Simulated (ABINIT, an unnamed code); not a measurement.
# MgTe (F-43m): one start, several treatments of the self-energy, part 2 of 2

Aim: compare treatments of exchange, screening and correlation for the gap of MgTe (F-43m).

ABINIT 10.8.3; LDA and many-body steps on it, plane waves. Known limits of the many-body steps: not at the basis limit; exchange with frozen shells missing; no spin-orbit coupling.

So far. Step 6 (G0W0, Hybertsen-Louie plasmon pole): Against G0W0 in ABINIT (4×4×4 mesh, 57 bands, screening to 114.3 eV, Godby-Needs plasmon pole), the gap moves by +0.044 eV. Step 7 (One-shot COHSEX): Against G0W0 in ABINIT (4×4×4 mesh, 57 bands, screening to 114.3 eV, Godby-Needs plasmon pole), the gap moves by +0.642 eV.

### Step 8. One-shot Hartree-Fock

This step: one-shot Hartree-Fock on LDA, plane waves, norm-conserving pseudopotentials.

The input, run.abi:

```
acell 3*1.0 Angstrom
rprim 
  0.000000000000 3.231998823900 3.231998823900
  3.231998823900 0.000000000000 3.231998823900
  3.231998823900 3.231998823900 0.000000000000
ntypat 2
znucl 12 52
natom 2
typat 1 2
xred 
  0.000000000000 0.000000000000 0.000000000000
  0.750000000000 0.750000000000 0.750000000000
pp_dirpath "pseudos"
pseudos "Mg.upf, Te.upf"
ecut 38
ngkpt 4 4 4
nshiftk 1
shiftk 0 0 0
kptopt 1
chksymbreak 0
istwfk *1
occopt 1
irdwfk 1
optdriver 4
nband 17
gwcalctyp 5
ecutsigx 38
symsigma 1
nkptgw 1
kptgw 
  0.0000000000 0.0000000000 0.0000000000
bdgw 
  11 17
ixc_sigma 40
fftgw 31
indata_prefix "in"
outdata_prefix "out"
tmpdata_prefix "tmp"
```

Started as:

```bash
> OMP_NUM_THREADS=1 mpirun -n 4 abinit run.abi > log
```

Numbers of over 12 decimals in the logs are rounded to 6 here.

Output:

```text
.Version 10.8.3 of ABINIT. v10.8.2 released Aug 2026.

 Symmetries : space group F-4 3 m (#216); Bravais cF (face-center cubic)
[... echo of the input left out ...]
== DATASET  1 ==================================================================
-   mpi_nproc: 4, omp_nthreads: 1 (-1 if OMP is not activated)

--- !DatasetInfo
iteration_state: {dtset: 1, }
dimensions: {natom: 2, nkpt: 8, mband: 17, nsppol: 1, nspinor: 1, nspden: 1, mpw: 5120, }
cutoff_energies: {ecut:  38.0, pawecutdg:  -1.0, }
[...]
15   6.878  -9.214  -4.419   0.000   1.000   0.000  -4.419   4.794  11.672
       16   6.878  -9.214  -4.419   0.000   1.000   0.000  -4.419   4.794  11.672
       17   6.878  -9.214  -4.419   0.000   1.000   0.000  -4.419   4.794  11.672

== END DATASET(S) ==============================================================
================================================================================

 -outvars: echo values of variables after computation  --------
           etotal      0.0000000000E+00
            nband          17
             nkpt           8
          spgroup         216
 [... the other variables as echoed above ...]

 Calculation completed.
```

This step gave:

- quasiparticle gap on the points computed: 8.995 eV
- starting gap on the mesh: 2.177 eV
- k of the valence top: 0, 0, 0
- k of the conduction bottom: 0, 0, 0
- least direct quasiparticle gap on the computed points: 8.995 eV

Against G0W0 in ABINIT (4×4×4 mesh, 57 bands, screening to 114.3 eV, Godby-Needs plasmon pole), the gap moves by +5.253 eV.

### Step 9. Screening, 4×4×4 mesh, 57 bands, screening to 114.3 eV

This step: RPA screening on LDA, plane waves, norm-conserving pseudopotentials.

run.abi, as its differences from that of step 8:

```diff
@@ -23,14 +23,14 @@
 irdwfk 1
-optdriver 4
-nband 17
-gwcalctyp 5
-ecutsigx 38
-symsigma 1
-nkptgw 1
-kptgw 
-  0.0000000000 0.0000000000 0.0000000000
-bdgw 
-  11 17
-ixc_sigma 40
-fftgw 31
+optdriver 3
+nband 57
+ecuteps 4.2
+inclvkb 2
+awtr 1
+symchi 1
+gwcalctyp 2
+nfreqre 16
+freqremax 40 eV
+nfreqim 8
+spmeth 1
+nomegasf 120
 indata_prefix "in"
```

Output:

```text
.Version 10.8.3 of ABINIT. v10.8.2 released Aug 2026.

 Symmetries : space group F-4 3 m (#216); Bravais cF (face-center cubic)
[... echo of the input left out ...]
== DATASET  1 ==================================================================
-   mpi_nproc: 4, omp_nthreads: 1 (-1 if OMP is not activated)

--- !DatasetInfo
iteration_state: {dtset: 1, }
dimensions: {natom: 2, nkpt: 8, mband: 57, nsppol: 1, nspinor: 1, nspden: 1, mpw: 5120, }
cutoff_energies: {ecut:  38.0, pawecutdg:  -1.0, }
electrons: {nelect:   2.60000000E+01, charge:   0.00000000E+00, occopt:   1.00000000E+00, tsmear:   1.00000000E-02, }

 SCREENING: Calculation of the susceptibility and dielectric matrices

 Based on a program developped by R.W. Godby, V. Olevano, G. Onida, and L. Reining.
 Incorporated in ABINIT by V. Olevano, G.-M. Rignanese, and M. Torrent.
.Using double precision arithmetic ; gwpc =  8

[... cell and pseudopotentials left out ...]
--------------------------------------------------------------------------------

 ==== K-mesh for the wavefunctions ====
 Number of points in the irreducible wedge :     8
[... list of points left out ...]
 Together with 24 symmetry operations and time-reversal symmetry
 yields    64 points in the full Brillouin Zone.

 ==== Q-mesh for the screening function ====
 Number of points in the irreducible wedge :     8
[... list of points left out ...]
 Together with 24 symmetry operations and time-reversal symmetry
 yields    64 points in the full Brillouin Zone.

 setmesh: FFT mesh size selected  =    32x   32x   32
          total number of points  =        32768

 vcoul_init : cutoff-mode = AUXILIARY_FUNCTION
 q-points for optical limit:   1
     1)      0.000010    0.000020    0.000030

- screening: taking advantage of time-reversal symmetry
- Maximum band index for partially occupied states nbvw = 13
- Remaining bands to be divided among processors   nbcw = 44
- Number of bands treated by each node ~11

 Number of electrons calculated from density =   26.0000; Expected =   26.0000
 average of density, n =  0.057060
 r_s =    1.6114
 omega_plasma =   23.0421 [eV]

 calculating chi0 at frequencies [eV] :
  1    0.000000E+00    0.000000E+00
  2    2.666667E+00    0.000000E+00
  3    5.333333E+00    0.000000E+00
[...]
23    0.000000E+00    5.868424E+01
 24    0.000000E+00    8.262804E+01

--------------------------------------------------------------------------------
  q-point number  1        q = ( 0.000000, 0.000000, 0.000000) [r.l.u.]
--------------------------------------------------------------------------------
[... chi0 elements left out ...]
  [... further frequencies ...]

 No. of calculated frequencies >  15, stop printing
 For q-point:  0.000010 0.000020 0.000030
  dielectric constant =   6.8396
  dielectric constant without local fields =   8.0074

  Average fulfillment of the sum rule on Im[epsilon] for q-point    1 :     41.02  [%]
[... wings left out ...]
  q-point number  2        q = ( 0.250000, 0.000000, 0.000000) [r.l.u.]
--------------------------------------------------------------------------------
[... chi0 elements left out ...]
  [... further frequencies ...]

 No. of calculated frequencies >  15, stop printing
  Average fulfillment of the sum rule on Im[epsilon] for q-point    2 :     52.79  [%]

 [... 6 further q-points ...]
```

Numbers from this step:

- ε∞ with local fields, on this mesh, along the program's q direction: 6.840
- the same without local fields: 8.007
- plasma frequency: 23.04 eV
- plane waves in the screening matrix: 169

### Step 10. G0W0, contour deformation

This step: G0W0 on LDA, plane waves, norm-conserving pseudopotentials.

run.abi, as its differences from that of step 9:

```diff
@@ -23,14 +23,14 @@
 irdwfk 1
-optdriver 3
+optdriver 4
 nband 57
+gwcalctyp 2
+ecutsigx 38
+symsigma 1
+nkptgw 1
+kptgw 
+  0.0000000000 0.0000000000 0.0000000000
+bdgw 
+  11 17
 ecuteps 4.2
-inclvkb 2
-awtr 1
-symchi 1
-gwcalctyp 2
-nfreqre 16
-freqremax 40 eV
-nfreqim 8
-spmeth 1
-nomegasf 120
+irdscr 1
 indata_prefix "in"
```

Output:

```text
.Version 10.8.3 of ABINIT. v10.8.2 released Aug 2026.

 Symmetries : space group F-4 3 m (#216); Bravais cF (face-center cubic)
[... echo of the input left out ...]
== DATASET  1 ==================================================================
-   mpi_nproc: 4, omp_nthreads: 1 (-1 if OMP is not activated)

--- !DatasetInfo
iteration_state: {dtset: 1, }
dimensions: {natom: 2, nkpt: 8, mband: 57, nsppol: 1, nspinor: 1, nspden: 1, mpw: 5120, }
cutoff_energies: {ecut:  38.0, pawecutdg:  -1.0, }
[...]
12   1.467 -12.024 -14.958   1.871   0.769  -0.300 -12.841  -0.817   0.650
[...]
17   6.878  -9.214  -4.419  -3.589   0.772  -0.295  -8.283   0.930   7.808
       17   0.000   0.000   0.000   0.001   0.000   0.000   0.001   0.001   0.001

== END DATASET(S) ==============================================================
================================================================================

 -outvars: echo values of variables after computation  --------
           etotal      0.0000000000E+00
            nband          57
             nkpt           8
          spgroup         216
 [... the other variables as echoed above ...]

 Calculation completed.
```

Numbers from this step:

| Item | Value |
| --- | --- |
| G0W0 gap on the points computed | 3.693 eV |
| starting gap on the mesh | 2.177 eV |
| k of the valence top | 0, 0, 0 |
| k of the conduction bottom | 0, 0, 0 |
| least direct G0W0 gap on the computed points | 3.693 eV |

Against G0W0 in ABINIT (4×4×4 mesh, 57 bands, screening to 114.3 eV, Godby-Needs plasmon pole), the gap moves by −0.049 eV.

### Step 11. Side by side

```
                                     run   mesh  bands  screening cutoff (eV)  DFT gap (eV)  gap on the mesh (eV)  direct (eV)  ε∞ used
          G0W0, Godby-Needs plasmon pole  4×4×4     57                  114.3         2.177                 3.742        3.742     6.70
G0W0, von der Linden-Horsch plasmon pole  4×4×4     57                  114.3         2.177                 3.850        3.850     6.70
      G0W0, Hybertsen-Louie plasmon pole  4×4×4     57                  114.3         2.177                 3.786        3.786     6.70
                         one-shot COHSEX  4×4×4     57                  114.3         2.177                 4.384        4.384     6.70
                   one-shot Hartree-Fock  4×4×4      -                      -         2.177                 8.995        8.995        -
               G0W0, contour deformation  4×4×4     57                  114.3         2.177                 3.693        3.693     6.84
```

### Step 12. Results

```json
{"G0W0, Godby-Needs plasmon pole": "3.742 eV", "G0W0, von der Linden-Horsch plasmon pole": "3.850 eV", "G0W0, Hybertsen-Louie plasmon pole": "3.786 eV", "one-shot COHSEX": "4.384 eV", "one-shot Hartree-Fock": "8.995 eV", "G0W0, contour deformation": "3.693 eV", "known limits": "not at the basis limit; exchange with frozen shells missing; no spin-orbit coupling"}
```

In words: G0W0, von der Linden-Horsch plasmon pole: +0.108 eV against G0W0, Godby-Needs plasmon pole. G0W0, Hybertsen-Louie plasmon pole: +0.044 eV against G0W0, Godby-Needs plasmon pole. One-shot COHSEX: +0.642 eV against G0W0, Godby-Needs plasmon pole. One-shot Hartree-Fock: +5.253 eV against G0W0, Godby-Needs plasmon pole. G0W0, contour deformation: −0.049 eV against G0W0, Godby-Needs plasmon pole. Bare exchange alone opens the gap to 8.99 eV; against G0W0, correlation takes back 5.25 eV. Static COHSEX lies above G0W0: it lacks the factor Z and overstates the Coulomb hole of the filled states. Bands and cutoff are finite, so the gap is not at the basis limit. The miss can reach some tenths of an eV and take either sign; the mesh is an error of its own. In the G0W0 runs levels were corrected at 1 k point alone, so a gap called «on the mesh» is the least over those, and an edge elsewhere would be missed. The norm-conserving file of at least one element keeps a d shell over frozen s and p shells of the same row. Exchange with those shells is missing from the self-energy, an error of 0.3 to 0.9 eV in cases checked, whose sign depends on which edge lies on those atoms. The many-body steps are scalar-relativistic: spin-orbit coupling is not in them.

[Paths, hosts, dates, memory and timing lines, banners, echoed tables and standing remarks are left out of the program output.]

[Logs are printed without paths, hosts, clocks, repeated set-up lines and the standing remarks that a program may print on its own settings, such as how far it seeks lower states.]

[Runs of the session that timed out or met a known fault of the program may be left out.]

[Hosts, paths, dates, database ids (printed as entryN), source tags and the programs' standing remarks are cut or masked in the printed files.]

[G0W0 gaps are taken among the corrected bands and points alone; a level outside them can change the order at an edge.]

[Where the unnamed code stands beside ABINIT at settings called matched, ABINIT's density can come from a denser mesh and the files from another edition; pairs whose starting gaps differed by over 0.03 eV were left out, so agreement reads better than it is.]
